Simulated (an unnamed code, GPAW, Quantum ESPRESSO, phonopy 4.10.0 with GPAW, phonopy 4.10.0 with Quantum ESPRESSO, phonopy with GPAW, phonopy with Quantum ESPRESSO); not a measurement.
# WC (Qusongite): what a setting does to phonons from forces

Aim: how the phonons of WC (Qusongite) from displaced cells move with one setting.

Program: Quantum ESPRESSO 7.5. Level of theory: DFT LDA, scalar-relativistic, plane waves, JTH PAW pseudopotentials (first level). Results are calculated unless marked as measured.

### Step 1. The starting structure

Symmetry: P-6m2, No. 187, hexagonal system. The conventional cell has a = 2.907 Å, b = 2.907 Å, c = 2.837 Å, α = 90.00°, β = 90.00°, γ = 120.00°. Nearest to W lie 6 C at 2.20 Å. C has 6 W at 2.20 Å nearest. Farther neighbours are not listed.

Coordinates:

```cif
data_structure
_symmetry_space_group_name_H-M 'P 1'
_symmetry_Int_Tables_number 1
_cell_length_a 2.9065
_cell_length_b 2.9065
_cell_length_c 2.8366
_cell_angle_alpha 90.000
_cell_angle_beta 90.000
_cell_angle_gamma 120.000
_cell_volume 20.75
loop_
_atom_site_label
_atom_site_type_symbol
_atom_site_fract_x
_atom_site_fract_y
_atom_site_fract_z
_atom_site_occupancy
W1 W 0.00000 0.00000 0.00000 1
C2 C 0.66667 0.33333 0.50000 1
```

### Step 2. A first look

A cheap run with smearing and empty bands tells whether the crystal has a gap, which sets the smearing width and the k meshes later on.

This step: DFT LDA, scalar-relativistic, plane waves, PAW; PAW set soft_1 (unnamed code).

The input, input.yaml:

```yaml
crystal:
  lattice:
    - [2.9065, 0.0, 0.0]
    - [-1.45325, 2.5171028361, 0.0]
    - [0.0, 0.0, 2.8366]
  atoms:
    - { symbol: W, position: [0.0, 0.0, 0.0] }
    - { symbol: C, position: [0.6666666667, 0.3333333333, 0.5] }
kpoints:
  mp_grid: { grid: [9, 9, 6] }
hamiltonian:
  xc: lda
  pseudopotentials: { kind: paw, paw: { folder: soft_1 }, xc_functional: pbe }
scf:
  occupations: { method: gaussian, width: 0.1 }
output:
  forces: true
  stress: true
  eigenvalues: true
```

Run with:

```
$ dft run input.yaml --threads 4 --pin off --max-ram 9216MiB --backend cpu --events-out ev --progress --plain --runs-dir out
```

Numbers of over 12 decimals in the logs are rounded to 6 here.

What it wrote:

```text
Engine: dft, x86_64-unknown-linux-gnu
Pseudopotentials: kind: paw
Pseudopotential: W, paw, valence charge 14, recommended cutoff 420 eV (normal), soft_1/W.paw
Pseudopotential: C, paw, valence charge 4, recommended cutoff 420 eV (normal), soft_1/C.paw
Functional definition: SPW92
  exchange = slater_x
  correlation = pw_c
Crystal: 2 atoms, lattice volume = 20.752 Å³
Basis set: ecut = 420 eV, 405 PW (Γ)
Bands: 13, of which v1, the nominal top of the filled ones, is band 9 counted from 1 (8 counted from 0)
Symmetry: 12 space group operations
Space group: P-6m2 (ITA 187), of the structure as read, at distance tolerance 2.7e-5 Å
k-points: 48 of 486 (time reversal used)
Non-local potential: W, projectors of the file, l = 0: 3, l = 1: 2, l = 2: 2, l = 3: 1
Non-local potential: C, projectors of the file, l = 0: 2, l = 1: 2, l = 2: 1
[...]
E_ewald      = -1796.259643
  E_core_change = 0.346082  (= ΣΔE_core)
  E_smearing   = -0.003791  (= −TS)
  E_closure    = 0.000000  (closes the sum)
  Σ components = -10374.158129   (vs F -10374.158129, Δ=0.00e0)
--- Forces (eV/Å), atoms counted from 1 ---
  atom   1  W     -0.00000000     0.00000000     0.00000000
  atom   2  C      0.00000000    -0.00000000     0.00000000
  max |Σ_I F_I| component: 2.04e-16 eV/Å
--- Stress (GPa, compression-positive) ---
       -8.292638       0.000000      -0.000000
        0.000000      -8.292638      -0.000000
       -0.000000      -0.000000     -12.111783
  P = ⅓ Tr σ = -9.5657 GPa (-95.657 kbar)
--- Band table (eV; the first three rows and the last of 48) ---
  k-point 0: bands = [... 5 lower, 15.7903, 16.7675, 16.7675, 20.2067, 23.2879, 23.2879, 25.6920, 25.6920]
  k-point 1: bands = [... 5 lower, 15.3373, 17.0647, 17.0647, 20.3579, 21.6820, 21.6820, 26.2835, 26.2835]
  k-point 2: bands = [... 5 lower, 13.4125, 17.7447, 17.7447, 19.9848, 19.9848, 22.1592, 25.4156, 25.4156]
  k-point 47: bands = [... 5 lower, 12.8921, 14.7435, 18.5377, 19.4726, 24.4840, 26.5245, 27.6694, 29.1704]
[key lines of the parts left out:]
SCF converged after 7 iterations
Free energy (F): -10374.158129 eV
Fermi energy:    20.130736 eV
```

Wall time 3.2 s (4 threads of Intel Xeon at 2.50GHz (Skylake/Cascade Lake), shared host); peak memory 0.3 GiB; 3.6 s of CPU time.

Numbers from this step:

- pressure: -9.566 GPa
- volume per atom: 10.38 Å³
- gap on the k-mesh: 0 eV

No gap opens on this mesh, so smearing is kept; the start stands at -9.6 GPa.

### Step 3. Relaxing the cell, Quantum ESPRESSO LDA

A level has its own equilibrium cell, which is sought here; levels that aren't relaxed below take the first one's cell. Plane waves with JTH PAW potentials: the basis doesn't move with the atoms and converges with the cutoff.

This step: DFT LDA, scalar-relativistic, plane waves, JTH PAW pseudopotentials (Quantum ESPRESSO 7.5).

The input, relax.py:

```python
import os
import numpy as np
from ase.io import read, write
from ase.calculators.espresso import Espresso, EspressoProfile
from ase.constraints import FixSymmetry
from ase.optimize import BFGS
from ase.filters import FrechetCellFilter

def calculator(label):
    return Espresso(profile=EspressoProfile(command='mpirun -n 4 pw.x -nk 4', pseudo_dir=os.path.abspath('pseudo')), directory=label,
                    pseudopotentials={'W': 'W.upf', 'C': 'C.upf'}, kpts=(18, 18, 14),
                    input_data=dict(ecutwfc=68.0, ecutrho=340.0, occupations='smearing', smearing='fd', degauss=0.00735, conv_thr=1e-10,
                                    mixing_beta=0.7, electron_maxstep=200, tprnfor=True, tstress=True))

atoms = read('POSCAR')
atoms.set_constraint(FixSymmetry(atoms, symprec=1e-3))
atoms.calc = calculator('relax')
opt = BFGS(FrechetCellFilter(atoms), trajectory='relax.traj')
if not opt.run(fmax=0.002, steps=80):
    raise RuntimeError('relaxation not converged')
print('cell', atoms.cell.cellpar().round(4), 'volume per atom', round(atoms.get_volume() / len(atoms), 4))
```

The input, POSCAR:

```
W  C 
 1.0000000000000000
     2.9064999999999999    0.0000000000000000    0.0000000000000000
    -1.4532499999999999    2.5171028360999999    0.0000000000000000
     0.0000000000000000    0.0000000000000000    2.8365999999999998
 W   C  
   1   1
Direct
  0.0000000000000000  0.0000000000000000  0.0000000000000000
  0.6666666667000000  0.3333333333000000  0.5000000000000000
```

Run with:

```
$ python relax.py
```

What it wrote:

```text
[clock times left out]
Step          Energy          fmax
BFGS:    0   -10331.629396        0.732637
BFGS:    1   -10331.641712        0.307599
BFGS:    2   -10331.644465        0.025414
BFGS:    3   -10331.644476        0.011161
BFGS:    4   -10331.644480        0.003776
BFGS:    5   -10331.644480        0.000772
cell [  2.8843   2.8843   2.812   90.      90.     120.    ] volume per atom 10.13
```

Step by step:

| step | energy less that of the first step (eV) | volume (Å³) |
| --- | --- | --- |
| 1 | 0.0000 | 20.75 |
| 2 | -0.0123 | 20.47 |
| 3 | -0.0151 | 20.26 |
| 4 | -0.0151 | 20.26 |
| 5 | -0.0151 | 20.26 |
| 6 | -0.0151 | 20.26 |

| conventional cell, symmetrised | before | after | change |
| --- | --- | --- | --- |
| a (Å) | 2.907 | 2.884 | -0.8 % |
| b (Å) | 2.907 | 2.884 | -0.8 % |
| c (Å) | 2.837 | 2.812 | -0.9 % |
| volume (Å³/atom) | 10.38 | 10.13 | -2.4 % |

Final coordinates:

```xyz
2
Lattice="2.8843 0.0000 0.0000 -1.4422 2.4979 0.0000 0.0000 0.0000 2.8120" Properties=species:S:1:pos:R:3 pbc="T T T"
W     0.0000    0.0000    0.0000
C     1.4422    0.8326    1.4060
```

Numbers from this step:

| Item | Value |
| --- | --- |
| volume per atom | 10.13 Å³ |

The cutoff is raised for this step, since the stress converges more slowly than the forces and a low one would shrink the cell.

### Step 4. Displaced cells, Quantum ESPRESSO LDA (own cell)

At the zone centre all cells move alike, so single atoms of the unit cell are moved, by 0.02 Å along the few directions that symmetry leaves unlike. A plane-wave run of another program serves as the yardstick of the series.

The input, forces.py:

```python
import os
import numpy as np
from ase.io import read, write
from ase.calculators.espresso import Espresso, EspressoProfile
from glob import glob

def calculator(label):
    return Espresso(profile=EspressoProfile(command='mpirun -n 4 pw.x -nk 4', pseudo_dir=os.path.abspath('pseudo')), directory=label,
                    pseudopotentials={'W': 'W.upf', 'C': 'C.upf'}, kpts=(18, 18, 14),
                    input_data=dict(ecutwfc=50.0, ecutrho=250.0, occupations='smearing', smearing='fd', degauss=0.00735, conv_thr=1e-10,
                                    mixing_beta=0.7, electron_maxstep=200, tprnfor=True, tstress=False))

forces = []
for name in sorted(glob('POSCAR-*')):
    atoms = read(name, format='vasp')
    atoms.calc = calculator(name.replace('POSCAR', 'disp'))
    forces.append(atoms.get_forces())
    print(name, 'energy', round(atoms.get_potential_energy(), 6), 'eV  largest force', round(float(abs(forces[-1]).max()), 5), 'eV/A', flush=True)
np.save('forces.npy', np.array(forces))
```

The input, POSCAR:

```
W  C 
 1.0000000000000000
     2.8843204351873668    0.0000000000000000    0.0000000000000000
    -1.4421602175936834    2.4978947695268472    0.0000000000000000
     0.0000000000000000    0.0000000000000000    2.8120297999999999
 W   C  
   1   1
Direct
  0.0000000000000000  0.0000000000000000  0.0000000000000000
  0.6666666666666666  0.3333333333333333  0.4999999999999999
```

The input, displace.py:

```python
import phonopy
from phonopy.interface.calculator import read_crystal_structure, write_supercells_with_displacements

cell, info = read_crystal_structure('POSCAR', interface_mode='vasp')
ph = phonopy.Phonopy(cell, supercell_matrix=[1, 1, 1], primitive_matrix='P')
ph.generate_displacements(distance=0.02)
write_supercells_with_displacements('vasp', ph.supercell, ph.supercells_with_displacements)
ph.save('phonopy_disp.yaml')
print(len(ph.supercells_with_displacements), 'displaced supercells of', len(ph.supercell), 'atoms')
```

Run with:

```
$ python displace.py
$ python forces.py
```

What it wrote:

```text
POSCAR-001 energy -10331.631944 eV  largest force 0.23632 eV/A
POSCAR-002 energy -10331.631952 eV  largest force 0.23615 eV/A
```

The largest force component is 0.24 eV/Å. The forces are taken at 50 Ry, well under the cutoff of the relaxation, so they carry a larger basis error.

### Step 5. From forces to phonons, Quantum ESPRESSO LDA (own cell)

Forces over shifts give the constants, symmetry fills in the rest, and the drift of the forces is removed so that the acoustic modes vanish at Γ.

The input, phonons.py:

```python
import numpy as np
import phonopy

ph = phonopy.load('phonopy_disp.yaml', produce_fc=False, is_nac=False)
f = np.load('forces.npy')
ph.forces = f - f.mean(axis=1, keepdims=True)
ph.produce_force_constants()
ph.symmetrize_force_constants()
ph.run_qpoints([[0, 0, 0]])
print('THz', np.round(ph.qpoints.frequencies[0], 3))
ph.set_irreps([0, 0, 0], degeneracy_tolerance=0.05)
ph.show_irreps()
```

Run with:

```
$ python phonons.py
```

What it wrote:

```text
THz [ 0.     0.     0.    17.987 18.911 18.911]

-------------------------------
  Irreducible representations
-------------------------------
q-point: [0. 0. 0.]
Point group: -6m2
Point group at q-point: -6m2

Original rotation matrices:

     1         2         3         4         5         6
 --------  --------  --------  --------  --------  --------
  1  0  0  -1  1  0   0 -1  0   1  0  0  -1  1  0   0 -1  0
  0  1  0  -1  0  0   1 -1  0   0  1  0  -1  0  0   1 -1  0
  0  0  1   0  0 -1   0  0  1   0  0 -1   0  0  1   0  0 -1

     7         8         9        10        11        12
 --------  --------  --------  --------  --------  --------
  0 -1  0   1  0  0  -1  1  0   0 -1  0   1  0  0  -1  1  0
 -1  0  0   1 -1  0   0  1  0  -1  0  0   1 -1  0   0  1  0
  0  0 -1   0  0  1   0  0 -1   0  0  1   0  0 -1   0  0  1

Transformation matrix:

 1.000 -0.000  0.000
 0.000  1.000  0.000
 0.000  0.000  1.000

Rotation matrices after transformation matrix:

     E        S3        C3        sgh       C3        S3
 --------  --------  --------  --------  --------  --------
  1  0  0  -1  1  0   0 -1  0   1  0  0  -1  1  0   0 -1  0
  0  1  0  -1  0  0   1 -1  0   0  1  0  -1  0  0   1 -1  0
  0  0  1   0  0 -1   0  0  1   0  0 -1   0  0  1   0  0 -1

    C'2       sgv       C'2       sgv       C'2       sgv
 --------  --------  --------  --------  --------  --------
  0 -1  0   1  0  0  -1  1  0   0 -1  0   1  0  0  -1  1  0
 -1  0  0   1 -1  0   0  1  0  -1  0  0   1 -1  0   0  1  0
  0  0 -1   0  0  1   0  0 -1   0  0  1   0  0 -1   0  0  1

Character table:

  1 (  -0.000): Not found. Try adjusting tolerance value in IRREPS.
    ( 3,   0.0) ( 2, 180.0) ( 0,   0.0) ( 1,   0.0) ( 0,   0.0) ( 2, 180.0)
    ( 1, 180.0) ( 1,   0.0) ( 1, 180.0) ( 1,   0.0) ( 1, 180.0) ( 1,   0.0)

  4 (  17.987): A2''
    ( 1,   0.0) ( 1, 180.0) ( 1,   0.0) ( 1, 180.0) ( 1,   0.0) ( 1, 180.0)
    ( 1, 180.0) ( 1,   0.0) ( 1, 180.0) ( 1,   0.0) ( 1, 180.0) ( 1,   0.0)

  5 (  18.911): E'
    ( 2,   0.0) ( 1, 180.0) ( 1, 180.0) ( 2,   0.0) ( 1, 180.0) ( 1, 180.0)
    ( 0,   0.0) ( 0,   0.0) ( 0,   0.0) ( 0,   0.0) ( 0,   0.0) ( 0,   0.0)
```

Worked out from the results:

- highest optical zone-centre mode (no LO-TO term): 630.8 cm⁻¹
- lowest optical zone-centre mode: 600 cm⁻¹

No LO-TO term; unit eigenvectors of the mass-weighted matrix. The modes at Γ (shares of kinetic energy by element, %):

| mode | frequency (cm⁻¹) | W % | C % |
| --- | --- | --- | --- |
| 1 | 0.0 | 94 | 6 |
| 2 | 0.0 | 94 | 6 |
| 3 | 0.0 | 94 | 6 |
| 4 | 600.0 | 6 | 94 |
| 5 | 630.8 | 6 | 94 |
| 6 | 630.8 | 6 | 94 |

Displacements in mode 4 (600.0 cm⁻¹), the largest set to 1:
```
W1   0.00  0.00 -0.07
C2   0.00  0.00  1.00
```

Displacements in mode 6 (630.8 cm⁻¹), the largest set to 1:
```
W1   0.00 -0.07  0.00
C2   0.00  1.00  0.00
```

The lowest optical mode at Γ lies at 600 cm⁻¹.

### Step 6. Displaced cells, k mesh 24×24×19

Forces are sums over the zone, so the k mesh is scanned at a fixed cell. Plane waves don't move with the atoms and converge with the cutoff; the PAW setups add fixed atomic parts.

This step: DFT LDA, scalar-relativistic, plane waves, GPAW PAW setups (GPAW 26.7.0).

The input, forces.py:

```python
import os
import numpy as np
from ase.io import read, write
from gpaw import GPAW, PW, FermiDirac
from glob import glob
from ase.parallel import parprint, world

def calculator(label):
    return GPAW(mode=PW(650), xc='LDA', kpts={'size': (24, 24, 19), 'gamma': True}, occupations=FermiDirac(0.1),
                convergence={'forces': 1e-4, 'density': 1e-7}, maxiter=200, txt=label + '.txt')

forces = []
for name in sorted(glob('POSCAR-*')):
    atoms = read(name, format='vasp')
    atoms.calc = calculator(name.replace('POSCAR', 'disp'))
    forces.append(atoms.get_forces())
    parprint(name, 'energy', round(atoms.get_potential_energy(), 6), 'eV  largest force', round(float(abs(forces[-1]).max()), 5), 'eV/A', flush=True)
if world.rank == 0:
    np.save('forces.npy', np.array(forces))
```

POSCAR is that of step 4.

displace.py is that of step 4.

Run with:

```
$ python displace.py
$ mpirun -n 4 gpaw python forces.py
```

What it wrote:

```text
POSCAR-001 energy -23.491118 eV  largest force 0.23392 eV/A
POSCAR-002 energy -23.491118 eV  largest force 0.23392 eV/A
```

The largest force component is 0.23 eV/Å.

### Step 7. Force constants by phonopy, k mesh 24×24×19

phonons.py is that of step 5.

Run with:

```
$ python phonons.py
```

What it wrote:

```text
THz [-0.     0.     0.    17.759 18.817 18.817]

-------------------------------
  Irreducible representations
-------------------------------
q-point: [0. 0. 0.]
Point group: -6m2
Point group at q-point: -6m2

Original rotation matrices:

     1         2         3         4         5         6
 --------  --------  --------  --------  --------  --------
  1  0  0  -1  1  0   0 -1  0   1  0  0  -1  1  0   0 -1  0
  0  1  0  -1  0  0   1 -1  0   0  1  0  -1  0  0   1 -1  0
  0  0  1   0  0 -1   0  0  1   0  0 -1   0  0  1   0  0 -1

     7         8         9        10        11        12
 --------  --------  --------  --------  --------  --------
[...]
Transformation matrix:

 1.000 -0.000  0.000
 0.000  1.000  0.000
 0.000  0.000  1.000

Rotation matrices after transformation matrix:

     E        S3        C3        sgh       C3        S3
 --------  --------  --------  --------  --------  --------
[...]
C'2       sgv       C'2       sgv       C'2       sgv
 --------  --------  --------  --------  --------  --------
[...]
-1  0  0   1 -1  0   0  1  0  -1  0  0   1 -1  0   0  1  0
  0  0 -1   0  0  1   0  0 -1   0  0  1   0  0 -1   0  0  1

Character table:

  1 (  -0.000): Not found. Try adjusting tolerance value in IRREPS.
    ( 3,   0.0) ( 2, 180.0) ( 0,   0.0) ( 1,   0.0) ( 0,   0.0) ( 2, 180.0)
    ( 1, 180.0) ( 1,   0.0) ( 1, 180.0) ( 1,   0.0) ( 1, 180.0) ( 1,   0.0)

  4 (  17.759): A2''
    ( 1,   0.0) ( 1, 180.0) ( 1,   0.0) ( 1, 180.0) ( 1,   0.0) ( 1, 180.0)
    ( 1, 180.0) ( 1,   0.0) ( 1, 180.0) ( 1,   0.0) ( 1, 180.0) ( 1,   0.0)

  5 (  18.817): E'
    ( 2,   0.0) ( 1, 180.0) ( 1, 180.0) ( 2,   0.0) ( 1, 180.0) ( 1, 180.0)
    ( 0,   0.0) ( 0,   0.0) ( 0,   0.0) ( 0,   0.0) ( 0,   0.0) ( 0,   0.0)
```

The highest optical mode goes from 631 cm⁻¹ in the first run to 628 cm⁻¹ in the same cell.

### Step 8. The two compared: Quantum ESPRESSO LDA JTH PAW 50 (own cell) and GPAW LDA 650, k 24x24x19

Modes are matched by rank at each shared wavevector, so modes of unlike symmetry can be paired where their order differs.

Worked out from the results:

```yaml
root_mean_square_difference: 5.08 cm⁻¹
largest_difference: 7.62 cm⁻¹
```

Mode numbers are those of the first run; the acoustic modes at Γ are left out. Frequencies side by side, by row:

| q (reciprocal lattice) | mode | Quantum ESPRESSO LDA JTH PAW 50 (own cell) (cm⁻¹) | GPAW LDA 650, k 24x24x19 (cm⁻¹) |
| --- | --- | --- | --- |
| 0 0 0 | 4 | 600 | 592.4 |
| 0 0 0 | 5 | 630.8 | 627.7 |
| 0 0 0 | 6 | 630.8 | 627.7 |

The largest difference on the solved modes is 7.6 cm⁻¹, 1.2 % of the first level's highest frequency, between 600 and 592 cm⁻¹ as paired by rank.

### Step 9. Displaced cells, k mesh 6×6×5

forces.py, as its differences from that of step 6:

```diff
@@ -8,3 +8,3 @@
 def calculator(label):
-    return GPAW(mode=PW(650), xc='LDA', kpts={'size': (24, 24, 19), 'gamma': True}, occupations=FermiDirac(0.1),
+    return GPAW(mode=PW(650), xc='LDA', kpts={'size': (6, 6, 5), 'gamma': True}, occupations=FermiDirac(0.1),
                 convergence={'forces': 1e-4, 'density': 1e-7}, maxiter=200, txt=label + '.txt')
```

POSCAR is that of step 6.

displace.py is that of step 6.

Run with:

```
$ python displace.py
$ mpirun -n 4 gpaw python forces.py
```

What it wrote:

```text
POSCAR-001 energy -23.484699 eV  largest force 0.23899 eV/A
POSCAR-002 energy -23.484699 eV  largest force 0.239 eV/A
```

The largest force component is 0.24 eV/Å.

### Step 10. Force constants by phonopy, k mesh 6×6×5

phonons.py is that of step 7.

Run with:

```
$ python phonons.py
```

What it wrote:

```text
THz [ 0.     0.     0.    17.225 19.021 19.021]

-------------------------------
  Irreducible representations
-------------------------------
q-point: [0. 0. 0.]
Point group: -6m2
Point group at q-point: -6m2

Original rotation matrices:

     1         2         3         4         5         6
 --------  --------  --------  --------  --------  --------
  1  0  0  -1  1  0   0 -1  0   1  0  0  -1  1  0   0 -1  0
  0  1  0  -1  0  0   1 -1  0   0  1  0  -1  0  0   1 -1  0
  0  0  1   0  0 -1   0  0  1   0  0 -1   0  0  1   0  0 -1

     7         8         9        10        11        12
 --------  --------  --------  --------  --------  --------
[...]
Transformation matrix:

 1.000 -0.000  0.000
 0.000  1.000  0.000
 0.000  0.000  1.000

Rotation matrices after transformation matrix:

     E        S3        C3        sgh       C3        S3
 --------  --------  --------  --------  --------  --------
[...]
C'2       sgv       C'2       sgv       C'2       sgv
 --------  --------  --------  --------  --------  --------
[...]
-1  0  0   1 -1  0   0  1  0  -1  0  0   1 -1  0   0  1  0
  0  0 -1   0  0  1   0  0 -1   0  0  1   0  0 -1   0  0  1

Character table:

  1 (  -0.000): Not found. Try adjusting tolerance value in IRREPS.
    ( 3,   0.0) ( 2, 180.0) ( 0,   0.0) ( 1,   0.0) ( 0,   0.0) ( 2, 180.0)
    ( 1, 180.0) ( 1,   0.0) ( 1, 180.0) ( 1,   0.0) ( 1, 180.0) ( 1,   0.0)

  4 (  17.225): A2''
    ( 1,   0.0) ( 1, 180.0) ( 1,   0.0) ( 1, 180.0) ( 1,   0.0) ( 1, 180.0)
    ( 1, 180.0) ( 1,   0.0) ( 1, 180.0) ( 1,   0.0) ( 1, 180.0) ( 1,   0.0)

  5 (  19.021): E'
    ( 2,   0.0) ( 1, 180.0) ( 1, 180.0) ( 2,   0.0) ( 1, 180.0) ( 1, 180.0)
    ( 0,   0.0) ( 0,   0.0) ( 0,   0.0) ( 0,   0.0) ( 0,   0.0) ( 0,   0.0)
```

The highest optical mode goes from 631 cm⁻¹ in the first run to 634 cm⁻¹ in the same cell.

### Step 11. The two compared: Quantum ESPRESSO LDA JTH PAW 50 (own cell) and GPAW LDA 650, k 6x6x5

Modes are paired by rank here, not by symmetry.

Numbers from this step:

- root-mean-square difference: 14.98 cm⁻¹
- largest difference: 25.43 cm⁻¹

Mode numbers are those of the first run; the acoustic modes at Γ are left out. Frequencies side by side, by row:

| q (reciprocal lattice) | mode | Quantum ESPRESSO LDA JTH PAW 50 (own cell) (cm⁻¹) | GPAW LDA 650, k 6x6x5 (cm⁻¹) |
| --- | --- | --- | --- |
| 0 0 0 | 4 | 600 | 574.6 |
| 0 0 0 | 5 | 630.8 | 634.5 |
| 0 0 0 | 6 | 630.8 | 634.5 |

The largest difference on the solved modes is 25.4 cm⁻¹, 4.0 % of the first level's highest frequency, between 600 and 575 cm⁻¹ as paired by rank.

[end of part 1 of 2]

[Host names and launcher messages were left out of these logs when they were recorded.]

[Logs are printed without paths, hosts, clocks, repeated set-up lines and the standing remarks that a program may print on its own settings, such as how far it seeks lower states.]

[Hosts, paths, dates, database ids (printed as entryN), source tags and the programs' standing remarks are cut or masked in the printed files.]
